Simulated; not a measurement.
# V_C (+3) in a 80-atom cell of MgB2C2 (Pnnm), part 2 of 3

Wanted: the geometry of V_C at charge +3 in MgB2C2 (Pnnm), and the states that it brings. We take a cell of 80 host atoms with 1 C taken out.

Plane-wave PAW DFT, PBEsol; relaxation and single points of a defect supercell at fixed charge in a uniform background.

So far: Starting point; Relaxation, PBEsol.

**3. Levels and charges at this geometry**

Level of this step: plane-wave PAW DFT, PBEsol; single point of a charged defect supercell on the structure relaxed with PBEsol.

The relaxed structure is kept and the sampling changed to a 2×2×2 shifted mesh. This run also reports how far each state near the gap is spread, and the spin density at the nuclei.

The sampling is now a 2×2×2 shifted mesh.

The input, qp3_M1.point/input.yaml:

```yaml
crystal:
  checkpoint: "../qp3_M1.relax.run"
  host: checkpoint
total_charge: 3
basis:
  ecutwfc: 420
  xc_grid: 2
hamiltonian:
  xc: pbesol
kpoints:
  mp_grid: { grid: [2, 2, 2], shift: [0.5, 0.5, 0.5] }
magnetization:
  spin_polarized: true
  initial_magnetization: 1
  spin_locking: { lock_magnetization: hard }
scf:
  occupations: { method: fermi_dirac, width: 0.01 }
  max_iter: 60
output:
  forces: true
  eigenvalues: true
  charged_corrections:
    epsilon: [10.49, 6.47, 9.37]
    static_epsilon: [15.98, 10.31, 13.23]
    defect_position: [0.497092, 0.282568, 0.625]
  eigenstates: { localisation: true }
  populations: true
  efg: {}
  band_densities: [{ bands: [v1, v1] }, { bands: [c1, c1] }]
  write_density: true
  write_potential: true
  volumetric_format: npy
checkpoint:
  read: "../qp3_M1.relax.run"
  write: "../qp3_M1.point.run"
  compress: false
  write_wavefunctions: false
  write_every: 100000
```

Launch:

```bash
> dft run input.yaml --threads 4 --pin off --max-ram 6594MiB --backend cpu --events-out ev --progress --plain --runs-dir out
```

Numbers of over 12 decimals in the logs are rounded to 6 here.

The log of the run:

```text
[...]
crystal.checkpoint: the structure is that of <dir>, a `relax` run, at its step 8: its result, under pbesol at a charge of 3 e; 79 atoms read, 0 with a starting moment; crystal.structure_sha256 for this input is
[...]
Crystal: 79 atoms, lattice volume = 732.606 Å³
Basis set: ecut = 420 eV, 14317 PW (Γ), exchange–correlation on 120×120×150 points (8 copies of the dense FFT grid, shifted against one another)
Bands: 268, of which v1, the nominal top of the filled ones, is band 189 counted from 1 (188 counted from 0)
Symmetry: 1 space group operations
[...]
k-points: 4 of 8 (time reversal used)
[...]
Stability of the state it starts from, as read at its close in the collinear treatment: not read negative (Ritz values of 1 − χ₀K, real part plus size of imaginary part, from 1.1 to 1.6, by its mixing steps under no symmetry); [...]
Starting moments: Σ|m| = 1 μB on 79 of 79 sites; this step starts from the density that it was given
[...]
iter 1 solved again at ethr=1.38e-4 eV; its pass at ethr=3.10e-3 eV (dr2=5.21e-1 eV) is discarded
[...]
SCF iter  10: F=-43157.637100 eV  HF=-43157.637100 eV  |F-HF|=9.60e-10  |Δ(HF+E_count)|=   4.07e-9  Δρ=2.45e-7 (↑2.44e-7 ↓2.45e-7)  dr2=2.75e-9  dr2_m=3.15e-11  M=1.000 μB ∫|m|=1.044 μB  ethr=8.03e-12  ⟨swp⟩=7.0  Hψ=9282  notcnv=0
SCF 1 converged in 10 iterations: F = -43157.637100 eV  dr2 = 2.75e-9
[...]
SCF converged after 10 iterations
[...]
Magnetization: 1.0000 μB (189.0000 up, 188.0000 down)
Absolute magnetization: 1.0458 μB (∫|ρ↑−ρ↓|, with the PAW one-centre terms)
[...]
Per-site moments (μB) at R_I (Å): [(0.000572391, 0.948759), (0.000648211, 0.952013), (0.000567554, 0.947608), [... 76 left out ...]
Free energy (F): -43157.637100 eV
[...]
Internal energy: -43157.634576 eV  (E = F + TS)
E sigma→0 (E₀):  -43157.635838 eV
Entropy (-TS):   -0.002524 eV (-0.032 meV/atom)
Fermi energy:    7.580275 (↑ 8.243762, ↓ 7.541634) eV
[...]
--- Forces (eV/Å), atoms counted from 1 ---
  atom   1  Mg    -0.01290476    -0.10650068     0.00189186
  atom   2  Mg    -0.03548765    -0.12015798     0.00216442
  [... 39 atoms left out ...]
  atom  42  Mg    -0.00152671    -0.17133786     0.00147259
  [... 1 atom left out ...]
  atom  44  Mg    -0.03669770     0.17109778    -0.01541937
  atom  45  B     -0.00210280    -0.02628873    -0.00185861
  [... 6 atoms left out ...]
  atom  52  B      0.01918862     0.05032184    -0.20300989
  [... 3 atoms left out ...]
  atom  56  C      0.11894757     0.03457296     0.00356055
  atom  57  C      0.05723120    -0.00888515     0.17860858
  [... 5 atoms left out ...]
  atom  63  Mg    -0.03631943     0.17268752     0.01583943
  [... 7 atoms left out ...]
  atom  71  B      0.02063865     0.04488471     0.20058529
  [... 4 atoms left out ...]
  atom  76  C      0.12494377     0.03578263     0.00279278
  atom  77  C      0.05956195    -0.00851040    -0.16849603
  [... 2 atoms left out ...]
  max |Σ_I F_I| component: 2.29e-5 eV/Å
--- PAW observables at the nuclei: V_zz in 10²¹ V/m², potentials from the cell's mean, atoms counted from 1 ---
  [... 82 lines on atoms farther from the defect left out ...]
  atom  42  Mg V_zz =    +1.915440   η = 0.2316   by run symmetry: allowed
            electrostatic potential = -1101.531138 V   contact ρ = 7762.580433 e/Å³   contact ρ_s (e/Å³): all electrons -0.004962, valence -0.004622
  [... 2 lines on atoms farther from the defect left out ...]
  atom  44  Mg V_zz =    +1.026407   η = 0.7228   by run symmetry: allowed
[...]
atom  45  B  V_zz =    -3.115048   η = 0.6738   by run symmetry: allowed
[...]
atom  52  B  V_zz =    -3.489539   η = 0.2032   by run symmetry: allowed
[...]
atom  56  C  V_zz =    +2.392206   η = 0.3272   by run symmetry: allowed
[...]
atom  57  C  V_zz =    +2.103137   η = 0.5758   by run symmetry: allowed
[...]
atom  63  Mg V_zz =    +1.028313   η = 0.7208   by run symmetry: allowed
[...]
atom  71  B  V_zz =    -3.490306   η = 0.2031   by run symmetry: allowed
[...]
atom  76  C  V_zz =    +2.390811   η = 0.3263   by run symmetry: allowed
[...]
atom  77  C  V_zz =    +2.101712   η = 0.5776   by run symmetry: allowed
[...]
F Makov-Payne    = n/a  (the rows are of the electrons' constant alone; dft place-levels tells what screens the charge)
[...]
--- Band table (eV; the first three rows and the last of 8) ---
[...]
[... further k-points left out ...]
--- Löwdin populations: 79 sites ---
  site symbol       q [e]    m [muB]
     0     Mg      8.2984    -0.0002
     1     Mg      8.2989    -0.0001
  [... 39 atoms left out ...]
    41     Mg      8.3381    -0.0003
  [... 1 atom left out ...]
    43     Mg      8.3346     0.0002
    44      B      3.2472     0.0006
  [... 6 atoms left out ...]
    51      B      3.1258     0.0142
  [... 3 atoms left out ...]
    55      C      4.5773     0.0047
    56      C      4.5926     0.0011
  [... 5 atoms left out ...]
    62     Mg      8.3346     0.0002
  [... 7 atoms left out ...]
    70      B      3.1256     0.0142
  [... 4 atoms left out ...]
    75      C      4.5775     0.0047
    76      C      4.5927     0.0011
  [... 2 atoms left out ...]
  spilling = 0.004993 (of n_electrons = 377.000000)
--- Band densities, each state counted as filled ---
  window                                       electrons  max residual (eV)  cut levels
  bands: [v1, v1]                    1.000000 + 1.000000             2.1e-4           0
  bands: [c1, c1]                    1.000000 + 1.000000             1.4e-4           0
```

Run time: 2.3 min. Hardware: 4 threads of Arm Neoverse V2, shared host; peak memory 4 GiB.

Under PBEsol at a 2×2×2 shifted mesh the largest force component on this structure is 0.38 eV/Å, so it isn't at rest in these settings.

States next to the filling edge at the first k-point, on the run's own zero (eigenstates.tsv). The participation number counts the atoms that a state is spread over, of 79; bands count from 0.

```csv
spin,band,energy (eV),occupation,participation,largest share on,share
down,181,6.875,1.00,37.6,C75,0.07
down,182,7.032,1.00,49.4,C13,0.05
down,183,7.053,1.00,51.3,C15,0.04
down,184,7.103,1.00,32.7,C33,0.08
down,185,7.150,1.00,37.8,C16,0.06
down,186,7.313,1.00,31.7,B45,0.10
down,187,7.567,0.07,50.2,C14,0.04
down,188,7.701,0.00,31.1,C13,0.04
down,189,9.049,0.00,27.3,B45,0.11
down,190,9.291,0.00,30.9,B45,0.09
down,191,9.379,0.00,45.5,B25,0.05
up,183,7.025,1.00,49.4,C15,0.05
up,184,7.072,1.00,34.8,C33,0.07
up,185,7.126,1.00,38.4,C16,0.06
up,186,7.296,1.00,31.2,B45,0.10
up,187,7.515,1.00,51.6,C14,0.04
up,188,7.619,1.00,31.2,C13,0.04
up,189,9.040,0.00,27.2,B45,0.11
up,190,9.279,0.00,30.5,B45,0.09
up,191,9.370,0.00,45.3,B25,0.05
up,192,9.618,0.00,46.0,B5,0.05
up,193,9.771,0.00,46.1,B6,0.05
```

Löwdin populations of the atoms near the centre, and their excess over far atoms of the same element, which can also hold differences between inequivalent host sites (the log counts sites from 0):

```csv
atom,distance from the centre (Å),electrons,excess
B45,1.67,3.247,0.143
B71,1.79,3.126,0.022
B52,1.80,3.126,0.022
Mg63,2.32,8.335,0.036
Mg44,2.33,8.335,0.036
Mg42,2.35,8.338,0.040
C76,2.70,4.577,-0.031
C56,2.70,4.577,-0.031
```

The atoms' spheres hold 0.54 of the 1 μB, none over 0.03 μB.

Contact couplings A = (2/3) μ0 ge μB gN μN ρs / (2S h), for each element's most abundant magnetic isotope:

```csv
atom,isotope,distance from the centre (Å),contact spin density (e/Å³),A (MHz)
C13,13C,6.88,0.0173,2.9
C14,13C,6.66,0.0165,2.7
C20,13C,5.50,0.0160,2.7
C40,13C,5.50,0.0160,2.7
C19,13C,5.47,0.0156,2.6
C39,13C,5.47,0.0156,2.6
B7,11B,6.63,-0.0114,-2.4
C72,13C,4.93,0.0138,2.3
C33,13C,4.94,0.0138,2.3
C73,13C,4.62,0.0136,2.3
```

Spin density in the ab plane at fractional z = 0.625, through the centre, with atoms of Mg and B and C within 0.45 Å of it.

Ten even steps from '0' (-0.06 × 1e-2 e/Å³) to '9' (1.69 × 1e-2 e/Å³), each cell a mean:
```
000000000000000001210000
000000000000000000000000
000000000000000000001211
000000000000000000001222
100000000122100000000122
210000000037410000000000
110000000016810000000000
000000000003851000000000
000000000002552100000000
000000000001232101000000
000000000001111001100000
000000000000000000000000
000000000000000000000000
000000000000000000000000
000000000000000000000000
000000000000000000000000
100000000000111000000123
510000000000111000000137
910000000000111100000016
961000000000111100000002
563100000000011000000002
232100000000000000000001
111001100000000000000000
000000000000000001110000
```
Columns run along a (8.5 Å), rows up along b (8.5 Å). Atoms in or near the plane, at fractional coordinates: Mg at (0.00, 0.50), Mg at (0.50, 0.01), B at (0.30, 0.43), B at (0.81, 0.92), B at (0.19, 0.08), B at (0.69, 0.58), C at (0.00, 0.21), C at (0.50, 0.72), C at (0.00, 0.78).

Electrostatic potential energy in the ab plane at fractional z = 0.625, through the centre, with atoms of Mg and B and C within 0.45 Å of it. With pseudopotentials it is smooth inside the atoms' cores, unlike the true potential.

Ten even steps from '_' (-58 eV) to '@' (12 eV), each cell a mean:
```
@@@@@@@@@@@@@@@@@@@@##::__..**%%@@##--::++%%@@@@
@@@@@@@@@@@@@@@@@@@@%%##++++##%%@@##--__..**%%@@
@@@@@@@@@@@@@@@@@@@@@@@@%%%%%%@@@@%%**::::++%%%%
++%%@@@@@@@@@@@@@@@@@@@@@@@@@@@@@@@@%%##**##**==
__++@@@@@@@@@@@@@@@@%%##%%@@@@@@@@@@@@@@@@%%++__
__--%%@@@@@@@@@@@@@@++..::##@@@@@@@@@@@@@@@@##::
==++%%@@@@@@@@@@@@@@**____--%%@@@@@@@@@@@@@@@@##
%%%%@@@@@@@@@@@@@@@@%%==..--####%%%%@@@@@@@@@@@@
@@@@@@@@@@@@@@@@@@@@@@%%****##==--++%%@@@@@@%%%%
##%%@@@@@@@@@@@@@@@@@@@@@@@@%%--__..**@@@@%%##**
--**%%@@@@@@%%@@@@@@@@@@@@@@%%**....++%%@@##==..
__--##@@%%##++**%%@@@@@@@@@@@@%%**++**%%@@%%==__
__..**%%%%**::..++%%@@@@@@@@@@@@@@%%%%@@@@%%**..
--==##%%@@##::__::##@@@@@@@@@@@@@@@@@@@@@@@@%%**
%%%%%%@@@@%%**::--##@@@@@@@@@@@@@@@@@@@@@@@@@@%%
@@@@@@@@@@@@%%####%%@@@@@@@@@@@@@@@@@@@@@@@@@@@@
%%@@@@@@@@@@@@@@@@@@@@@@@@@@@@@@@@@@@@@@@@@@%%##
--##@@@@@@@@@@@@@@@@@@@@@@@@@@@@@@@@@@@@@@@@**::
__--%%@@@@@@@@@@@@@@@@@@@@@@@@@@@@@@@@@@@@@@**__
..--######%%@@@@@@@@@@@@@@@@@@@@@@@@@@@@@@@@%%==
****##==::++%%@@@@%%%%%%%%@@@@@@@@@@@@@@@@@@@@%%
@@@@%%==__..**%%@@%%**++**%%@@@@@@@@@@@@@@@@@@@@
@@@@%%**::..==%%@@%%==....++%%@@@@@@@@@@@@@@@@@@
@@@@@@%%##++**%%@@%%==____::##%%@@%%####%%@@@@@@
```
Columns run along a (8.5 Å; values clipped at the 3rd and 97th percentile), rows up along b (8.5 Å). Atoms in or near the plane, at fractional coordinates: Mg at (0.00, 0.50), Mg at (0.50, 0.01), B at (0.30, 0.43), B at (0.81, 0.92), B at (0.19, 0.08), B at (0.69, 0.58), C at (0.00, 0.21), C at (0.50, 0.72), C at (0.00, 0.78).

Valence density in the ab plane at fractional z = 0.625, through the centre, with atoms of Mg and B and C within 0.45 Å of it. It is the smooth field of the valence electrons, not physical close to the nuclei.

Ten steps, logarithmic in the rise over the least value, from '0' (0 e/Å³) to '9' (25 e/Å³), each cell a mean:
```
000011111026872112222111
100000000002441012212221
210000000011100001123332
321000000111100000112344
432000001233210000001344
442100000234431000000134
332100000134443100000123
222100000123443211000011
111000000012333321100001
100000000001223322210012
620011110000111222211157
961112221100001112221159
972112222110000011111037
541012212210000000000003
110001112211000000000011
110000111110000000000111
211000000000000000000223
431100000000000000000234
443110000000000000000134
443321000000000000000123
333321100000000000000012
223322210023200000000001
111222221158740011110000
001112221159971112211100
```
Columns run along a (8.5 Å), rows up along b (8.5 Å). Atoms in or near the plane, at fractional coordinates: Mg at (0.00, 0.50), Mg at (0.50, 0.01), B at (0.30, 0.43), B at (0.81, 0.92), B at (0.19, 0.08), B at (0.69, 0.58), C at (0.00, 0.21), C at (0.50, 0.72), C at (0.00, 0.78).

(Continued in part 3 of 3.)

[Logs are printed without paths, hosts, clocks, repeated set-up lines and the standing remarks that a program may print on its own settings, such as how far it seeks lower states.]

[Hosts, paths, dates, database ids (printed as entryN), source tags and the programs' standing remarks are cut or masked in the printed files.]

[A defect's name tells the site on which it was built; relaxed atoms can leave that site.]

[For some hosts the program warned that the k-mesh of the response run may be too coarse for force constants and the static dielectric constant; such warnings are not shown here.]
